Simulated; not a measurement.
# Charge state −1 of V_Sr in SrO (Fm-3m), part 2 of 2

How does the lattice of SrO (Fm-3m) respond to V_Sr at charge −1, and which states lie at the filling edge? The model is a cell of 64 host atoms with 1 Sr taken out.

Plane-wave PAW DFT, r2SCAN; relaxation and single points of a defect supercell at fixed charge in a uniform background.

So far: The starting structure; Relaxation, r2SCAN.

### 3. Single point

Level of this step: plane-wave PAW DFT, r2SCAN; single point of a charged defect supercell on the structure relaxed with r2SCAN; PAW set soft_1.

The relaxed structure is kept and the sampling changed to a 2×2×2 shifted mesh. This run also reports how far each state near the gap is spread, and the spin density at the nuclei.

The sampling is now a 2×2×2 shifted mesh.

Contents of qm1_M1.point/input.yaml:

```yaml
crystal:
  checkpoint: "../qm1_M1.relax.run"
  host: checkpoint
total_charge: -1
basis:
  ecutwfc: 500
  xc_grid: 2
hamiltonian:
  xc: r2scan
  pseudopotentials: { kind: paw, paw: { folder: soft_1 } }
kpoints:
  mp_grid: { grid: [2, 2, 2], shift: [0.5, 0.5, 0.5] }
magnetization:
  spin_polarized: true
  initial_magnetization: 1
  spin_locking: { lock_magnetization: hard }
scf:
  occupations: { method: fermi_dirac, width: 0.01 }
  max_iter: 100
output:
  forces: true
  eigenvalues: true
  charged_corrections:
    epsilon: 3.86
    static_epsilon: 21.43
    defect_position: [0.25, 0.5, 0.5]
  eigenstates: { localisation: true }
  populations: true
  efg: {}
  band_densities: [{ bands: [v1, v1] }, { bands: [c1, c1] }]
  write_density: true
  write_potential: true
  volumetric_format: npy
  elf: true
checkpoint:
  read: "../qm1_M1.relax.run"
  write: "../qm1_M1.point.run"
  compress: false
  write_wavefunctions: false
  write_every: 100000
```

The run is started by

```console
> dft run input.yaml --threads 4 --pin off --max-ram 15073MiB --backend cpu --events-out ev --progress --plain --runs-dir out
```

Numbers of over 12 decimals in the logs are rounded to 6 here.

Log:

```text
[...]
crystal.checkpoint: the structure is that of <dir>, a `relax` run, at its step 7: its result, under r2scan at a charge of -1 e; 63 atoms read, 0 with a starting moment; crystal.structure_sha256 for this input is
Sr: output.efg is read without spin–orbit coupling, which moves field gradients at and beside such atoms by some per cent and up to a factor of two; PAW files take it under magnetization.noncollinear and magnetization.spin_orbit
[...]
Crystal: 63 atoms, lattice volume = 1099.279 Å³
Basis set: ecut = 500 eV, 28017 PW (Γ), exchange–correlation on 160×160×160 points (8 copies of the dense FFT grid, shifted against one another)
Bands: 315, of which v1, the nominal top of the filled ones, is band 252 counted from 1 (251 counted from 0)
Symmetry: 1 space group operations
[...]
k-points: 4 of 8 (time reversal used)
[...]
Stability of the state it starts from, as read at its close in the collinear treatment: not read, because the mixer in use, unlike msr1, does not test its closes by its own steps (another_mixer); its run was given moments
Starting moments: Σ|m| = 1 μB on 63 of 63 sites; this step starts from the density that it was given
[...]
SCF iter   1: F=—  HF=-128495.693847 eV  |F-HF|=—  |Δ(HF+E_count)|=         —  Δρ=2.78e-4 (↑4.15e-5 ↓2.78e-4)  dr2=4.61e-4  dr2_τ=6.40e-6  dr2_m=2.03e-4  M=1.000 μB ∫|m|=1.207 μB  β_m=1.20  ethr=3.09e-7  ⟨swp⟩=10.4  Hψ=27199  notcnv=0  defer=75
[...]
spin=Collinear: Kerker preconditioning applied to the charge; magnetization (m = ρ↑ − ρ↓) channel mixes plain (no charge-response kernel on spin).
SCF iter   2: F=—  HF=-128495.694315 eV  |F-HF|=—  |Δ(HF+E_count)|=   4.68e-4  Δρ=1.63e-4 (↑9.83e-5 ↓1.63e-4)  dr2=4.75e-4  dr2_τ=2.74e-6  dr2_m=1.80e-5  M=1.000 μB ∫|m|=1.206 μB  β_m=1.20  ethr=9.17e-8  ⟨swp⟩=2.2  Hψ=4737  notcnv=0  defer=95  κ⁻¹=1.0e0(r=1)
[...]
SCF iter  16: F=-128495.690975 eV  HF=-128495.690975 eV  |F-HF|=4.51e-8  |Δ(HF+E_count)|=   1.02e-9  Δρ=8.26e-7 (↑7.78e-7 ↓8.26e-7)  dr2=3.29e-8  dr2_τ=2.71e-10  dr2_m=6.71e-10  M=1.000 μB ∫|m|=1.206 μB  ethr=1.99e-11  ⟨swp⟩=22.9  Hψ=22276  notcnv=0
SCF 1 converged in 16 iterations: F = -128495.690975 eV  dr2 = 3.29e-8
[...]
this state was not tested for a lower state beside it, because the mixer in use, unlike msr1, does not test its closes by its own steps (another_mixer; see scf.mixing.algorithm and scf.lower_state_search)
SCF converged after 16 iterations
Magnetization: 1.0000 μB (252.0000 up, 251.0000 down)
Absolute magnetization: 1.2031 μB (∫|ρ↑−ρ↓|, with the PAW one-centre terms)
[...]
Per-site moments (μB) at R_I (Å): [(-5.489184709924097e-5, 1.059415), (-5.490201641528241e-5, 1.059214), (-0.000118987, 1.057215), [... 60 left out ...]
Free energy (F): -128495.690975 eV
[...]
Internal energy: -128495.677459 eV  (E = F + TS)
E sigma→0 (E₀):  -128495.684217 eV
Entropy (-TS):   -0.013516 eV (-0.215 meV/atom)
Fermi energy:    7.389626 (↑ 9.271272, ↓ 7.389626) eV
[...]
--- Forces (eV/Å), atoms counted from 1 ---
  atom   1  Sr    -0.00064199    -0.00138595     0.00042729
  atom   2  Sr     0.00040226     0.00014055    -0.00196034
  [... 13 atoms left out ...]
  atom  16  O      0.05218916    -0.00260944    -0.02620029
  [... 3 atoms left out ...]
  atom  20  Sr    -0.00009873     0.00158740    -0.00313057
  [... 2 atoms left out ...]
  atom  23  O     -0.02348585     0.05082418    -0.00254308
  [... 1 atom left out ...]
  atom  25  Sr    -0.00095443     0.00007212    -0.00189153
  [... 1 atom left out ...]
  atom  27  Sr    -0.00195326     0.00036021     0.00240217
  atom  28  O      0.00020539    -0.02373201     0.05102417
  [... 1 atom left out ...]
  atom  30  O     -0.05034519     0.02526400     0.00155933
  atom  31  O      0.02431467     0.00204952    -0.05134076
  [... 9 atoms left out ...]
  atom  41  Sr     0.00114768     0.00086964    -0.00125934
  [... 18 atoms left out ...]
  atom  60  O      0.00037208    -0.05171239     0.02402994
  [... 3 atoms left out ...]
  max |Σ_I F_I| component: 4.79e-2 eV/Å
--- PAW observables at the nuclei: V_zz in 10²¹ V/m², potentials from the cell's mean, atoms counted from 1 ---
  [... 30 lines on atoms farther from the defect left out ...]
  atom  16  O  V_zz =    +3.462666   η = 0.0048   by run symmetry: allowed
            electrostatic potential = -625.432677 V   contact ρ = 2156.432150 e/Å³   contact ρ_s (e/Å³): all electrons +0.144016, valence +0.401756
  [... 6 lines on atoms farther from the defect left out ...]
  atom  20  Sr V_zz =    +1.594872   η = 0.8471   by run symmetry: allowed
[...]
atom  23  O  V_zz =    +3.472061   η = 0.0085   by run symmetry: allowed
[...]
atom  25  Sr V_zz =    +1.607372   η = 0.8267   by run symmetry: allowed
[...]
atom  27  Sr V_zz =    -1.666933   η = 0.8171   by run symmetry: allowed
[...]
atom  28  O  V_zz =    +3.524469   η = 0.0054   by run symmetry: allowed
[...]
atom  30  O  V_zz =    +3.471369   η = 0.0050   by run symmetry: allowed
[...]
atom  31  O  V_zz =    +3.459352   η = 0.0092   by run symmetry: allowed
[...]
atom  41  Sr V_zz =    +1.596079   η = 0.8344   by run symmetry: allowed
[...]
atom  60  O  V_zz =    +3.526503   η = 0.0068   by run symmetry: allowed
[...]
--- Charged-cell corrections in eV (Makov–Payne, q = -1.000 e, ε = 3.860 of the electrons, 21.430 with the ions) ---
[...]
E_corr1          = +0.512787  (monopole, q²α_M/2εL)
  F Makov-Payne    = n/a  (the rows are of the electrons' constant alone; dft place-levels tells what screens the charge)
[...]
--- Band table (eV; the first three rows and the last of 8) ---
[...]
[... further k-points left out ...]
--- Löwdin populations: 63 sites ---
  site symbol       q [e]    m [muB]
     0     Sr      8.3343    -0.0001
     1     Sr      8.3343    -0.0001
  [... 13 atoms left out ...]
    15      O      7.3003     0.1719
  [... 3 atoms left out ...]
    19     Sr      8.3257    -0.0020
  [... 2 atoms left out ...]
    22      O      7.3000     0.1723
  [... 1 atom left out ...]
    24     Sr      8.3257    -0.0020
  [... 1 atom left out ...]
    26     Sr      8.3254    -0.0021
    27      O      7.2988     0.1745
  [... 1 atom left out ...]
    29      O      7.3001     0.1723
    30      O      7.3003     0.1718
  [... 9 atoms left out ...]
    40     Sr      8.3257    -0.0020
  [... 18 atoms left out ...]
    59      O      7.2988     0.1746
  [... 3 atoms left out ...]
  spilling = 0.018161 (of n_electrons = 503.000000)
--- Band densities, each state counted as filled ---
  window                                       electrons  max residual (eV)  cut levels
  bands: [v1, v1]                    1.000000 + 1.000000             7.6e-9           2
  bands: [c1, c1]                    1.000000 + 1.000000             7.2e-5           0
```

Run time: 7.8 min. Hardware: 4 threads of Arm Neoverse V2, shared host; peak memory 8.4 GiB; 30 min of CPU time.

Reading the cycles: dr2 is the Hartree energy of the density residual (eV), the measure of convergence; HF is the Harris–Foulkes estimate of the energy, which meets the free energy F at convergence.

Under r2SCAN at a 2×2×2 shifted mesh the largest force component on this structure is 0.05 eV/Å.

From eigenstates.tsv, first k-point; energies on the run's zero. The participation number counts the atoms that a state is spread over, of 63; bands count from 0.

```
spin  band  energy (eV)  occupation  participation  largest share on  share
down   246        6.963        1.00           19.9               O47   0.06
down   247        6.981        1.00           26.8               O24   0.05
down   248        6.982        1.00           26.9               O15   0.05
down   249        7.046        1.00            9.7               O16   0.13
down   250        7.384        0.64            7.8               O16   0.15
down   251        7.397        0.33            7.7               O28   0.15
down   252       11.560        0.00           56.3              Sr34   0.03
down   253       11.564        0.00           56.1              Sr34   0.03
down   254       11.567        0.00           56.0              Sr34   0.03
down   255       12.104        0.00           55.1               Sr1   0.02
down   256       12.129        0.00           54.8              Sr20   0.03
  up   246        6.895        1.00           23.3               O62   0.07
  up   247        6.896        1.00           23.6               O13   0.06
  up   248        6.910        1.00           24.4               O39   0.05
  up   249        6.937        1.00           18.0               O63   0.07
  up   250        6.984        1.00           24.5               O13   0.06
  up   251        6.985        1.00           24.5               O63   0.06
  up   252       11.558        0.00           56.4              Sr34   0.03
  up   253       11.563        0.00           56.1              Sr34   0.03
  up   254       11.566        0.00           56.0              Sr34   0.03
  up   255       12.101        0.00           55.2               Sr1   0.02
  up   256       12.127        0.00           54.8              Sr20   0.03
```

Löwdin populations of the atoms near the centre, and their excess over far atoms of the same element, which can also hold differences between inequivalent host sites (the log counts sites from 0):

```
atom  distance from the centre (Å)  electrons  excess
 O30                          2.77      7.300  -0.077
 O28                          2.77      7.299  -0.078
 O16                          2.77      7.300  -0.077
 O31                          2.77      7.300  -0.077
 O60                          2.77      7.299  -0.078
 O23                          2.77      7.300  -0.077
Sr25                          3.57      8.326  -0.009
Sr41                          3.58      8.326  -0.009
```

The largest moments in the atoms' spheres: O60 0.16, O28 0.16, O23 0.16, O30 0.16, O16 0.16, O31 0.16 μB.

Isotropic hyperfine couplings from the contact spin densities (Fermi contact term with core polarisation, no dipolar part), the largest:

```
atom  isotope  distance from the centre (Å)  contact spin density (e/Å³)  A (MHz)
 O60      17O                          2.77                        0.147    -13.2
 O28      17O                          2.77                        0.147    -13.2
 O23      17O                          2.77                        0.145    -13.0
 O30      17O                          2.77                        0.144    -13.0
 O16      17O                          2.77                        0.144    -12.9
 O31      17O                          2.77                        0.144    -12.9
Sr58     87Sr                          5.16                       -0.101      2.9
Sr19     87Sr                          5.16                       -0.100      2.9
Sr11     87Sr                          5.16                       -0.100      2.9
Sr48     87Sr                          3.60                      -0.0818      2.4
```

Spin density in the ac plane at fractional y = 0.500, through the centre, with atoms of Sr and O within 0.45 Å of it.

Ten even steps from '0' (0.00 e/Å³) to '9' (0.30 e/Å³), each cell a mean:
```
00000000000000000000000000000
00000000000000000000000000000
00000000000000000000000000000
00000012100000000000000000000
00000039400000000000000000000
00000028300000000000000000000
00000037300000000000000000000
00000001000000000000000000000
00000000000000000000000000000
00000000000000000000000000000
10000000000000101000000000010
94000000000003978200000000177
52000000000002534100000000144
00000000000000000000000000000
00000000000000000000000000000
00000000000000000000000000000
00000012100000000000000000000
00000039400000000000000000000
00000029300000000000000000000
00000026300000000000000000000
00000000000000000000000000000
00000000000000000000000000000
00000000000000000000000000000
00000000000000000000000000000
```
Columns run along a (10.3 Å), rows up along c (10.3 Å). Atoms in or near the plane, at fractional coordinates: Sr at (0.00, 0.25), Sr at (0.25, 0.00), O at (0.00, 0.00), O at (0.25, 0.23), Sr at (0.01, 0.74), O at (0.98, 0.50), O at (0.25, 0.77), Sr at (0.50, 0.25), Sr at (0.75, 0.00), O at (0.50, 0.00), O at (0.75, 0.25), Sr at (0.50, 0.75), Sr at (0.75, 0.50), O at (0.52, 0.50) and more.

ELF in the ac plane at fractional y = 0.500, through the centre, with atoms of Sr and O within 0.45 Å of it. It is the smooth field of the valence electrons, not physical close to the nuclei.

Ten even steps from '0' (0.00) to '9' (0.84), each cell a mean:
```
79823984794279789517955981598
88611689961158887404899840378
22100123210012222100233200122
65202567652025653002455530025
99723997994179999316999961389
27943985793397259617965971596
37942899982398369616988971597
99720578751179998304788851279
43100234420013331001122210013
43100001000013455301466510355
98630000000368999615999961699
79741000001479758727932882785
89741000001479879717955972797
87420000000247898513899841589
21000012100001222100233200122
76400356530036764102455420136
89931689871289899416999961499
16942997893397149617966971595
58933985894289579517977971498
99513898983158997205888851169
22001234331002221001222210012
55300355530034554201466410245
99722898993169999516999961489
59824961595289579618932882597
```
Columns run along a (10.3 Å), rows up along c (10.3 Å). Atoms in or near the plane, at fractional coordinates: Sr at (0.00, 0.25), Sr at (0.25, 0.00), O at (0.00, 0.00), O at (0.25, 0.23), Sr at (0.01, 0.74), O at (0.98, 0.50), O at (0.25, 0.77), Sr at (0.50, 0.25), Sr at (0.75, 0.00), O at (0.50, 0.00), O at (0.75, 0.25), Sr at (0.50, 0.75), Sr at (0.75, 0.50), O at (0.52, 0.50) and more.

Electrostatic potential energy in the ac plane at fractional y = 0.500, through the centre, with atoms of Sr and O within 0.45 Å of it. With pseudopotentials it is smooth inside the atoms' cores, unlike the true potential.

Values in eV, 13 rows by 16 columns, each cell a mean:
```
 -12   10    3  -53  -75   -7   10   -4  -12    9    3  -54  -76   -7   10   -5
   7    9   10    7    6    9   10    8    7   10   10    7    6    9   10    8
 -69   -8   10  -12  -23    7    2  -51  -63   -3   11   -4  -12   10    5  -41
-114  -21    9   -4  -12    9   -2  -89 -104  -11   10  -12  -22    8    2  -75
  -4    6   11   14   14   13    8   -1   -2    7   10   10    9   11    8    1
   4   13   13   14   14   13   13    8   -3    8    5  -28  -42    0   10    0
 -19   13   14   14   14   14   14   -6  -32   -4    0  -94 -122  -17    5  -29
   8   12   13   14   14   13   12   10    4   10    7   -9  -16    4   11    6
 -21    2   11   13   13   12    6  -13  -18    4   11    9    7   11    7  -10
-127  -24    9  -13  -23    7   -3 -103 -118  -13   10  -18  -28    6    1  -87
 -40   -1   10   -4  -12    9    5  -27  -35    1   11    3   -2   11    6  -21
   9   10    9    3    0    7   10   10    9   11    9    3    0    7   10   10
 -22    8    1  -77 -103  -13   10  -11  -23    7    1  -76 -103  -13   10  -13
```
Columns run along a (10.3 Å; values clipped at the 3rd and 97th percentile), rows up along c (10.3 Å). Atoms in or near the plane, at fractional coordinates: Sr at (0.00, 0.25), Sr at (0.25, 0.00), O at (0.00, 0.00), O at (0.25, 0.23), Sr at (0.01, 0.74), O at (0.98, 0.50), O at (0.25, 0.77), Sr at (0.50, 0.25), Sr at (0.75, 0.00), O at (0.50, 0.00), O at (0.75, 0.25), Sr at (0.50, 0.75), Sr at (0.75, 0.50), O at (0.52, 0.50) and more.

From the caveats of place-levels on the r2SCAN run of this state at a 2×2×2 shifted mesh, each cut to its opening words:

- charge −1 (1 μB): it parts from the run at its places by a charge that spreads by about 1.8 Å along one vector (1.8 Å or more is wide), by the spins about the atoms, where the [...]
- charge −1 (1 μB): flagged: stability check not made

### 4. Summary of results

```yaml
charge: −1
total_moment: 1.00 μB, locked in the input
energy_gained_in_the_first_finished_relaxation_of_this_state_as_set_up: 1.61 eV, from the randomly displaced start
largest_displacement_from_the_ideal_sites: 0.19 Å
atoms_nearest_to_the_centre: O 2.77, O 2.77, O 2.77, O 2.77, O 2.77, O 2.77 Å
correction_by_place_levels_image_charge_and_alignment_r2scan: 0.40 eV
states_at_the_filling_edge: filled in part
largest_moment_in_an_atom_s_sphere: 0.16 μB on O60; 5 others come within a tenth of that
```

What this shows: At charge −1 the cell relaxes by 1.61 eV from its start (a figure that depends in part on that start) in its first finished relaxation; after the last one (r2SCAN) atoms stand up to 0.19 Å from the ideal sites. place-levels (r2SCAN) holds charge −1 at 1 μB, and puts (0/−1) at 0.23 eV and (−1/−2) at 0.53 eV above the valence top, with a gap of 3.80 eV. The energy fell by 1.606 eV from the randomly displaced start; against the sites as typed, O28 ends farthest off, by 0.19 Å, once the mean shift is taken out. Against a neutral run at the same places, place-levels reads the difference in charge as wide (1.81 Å where it is widest against the cell, wide from 1.79 Å); the carrier so read can be that of either run. Under r2SCAN at a 2×2×2 shifted mesh, some levels at the filling edge are filled in part, under a smearing of 0.01 eV. Limits: r2SCAN makes the gap too small and tends to spread out bound carriers.

[Logs are printed without paths, hosts, clocks, repeated set-up lines and the standing remarks that a program may print on its own settings, such as how far it seeks lower states.]

[Hosts, paths, dates, database ids (printed as entryN), source tags and the programs' standing remarks are cut or masked in the printed files.]

[A defect's name tells the site on which it was built; relaxed atoms can leave that site.]

[For some hosts the program warned that the k-mesh of the response run may be too coarse for force constants and the static dielectric constant; such warnings are not shown here.]
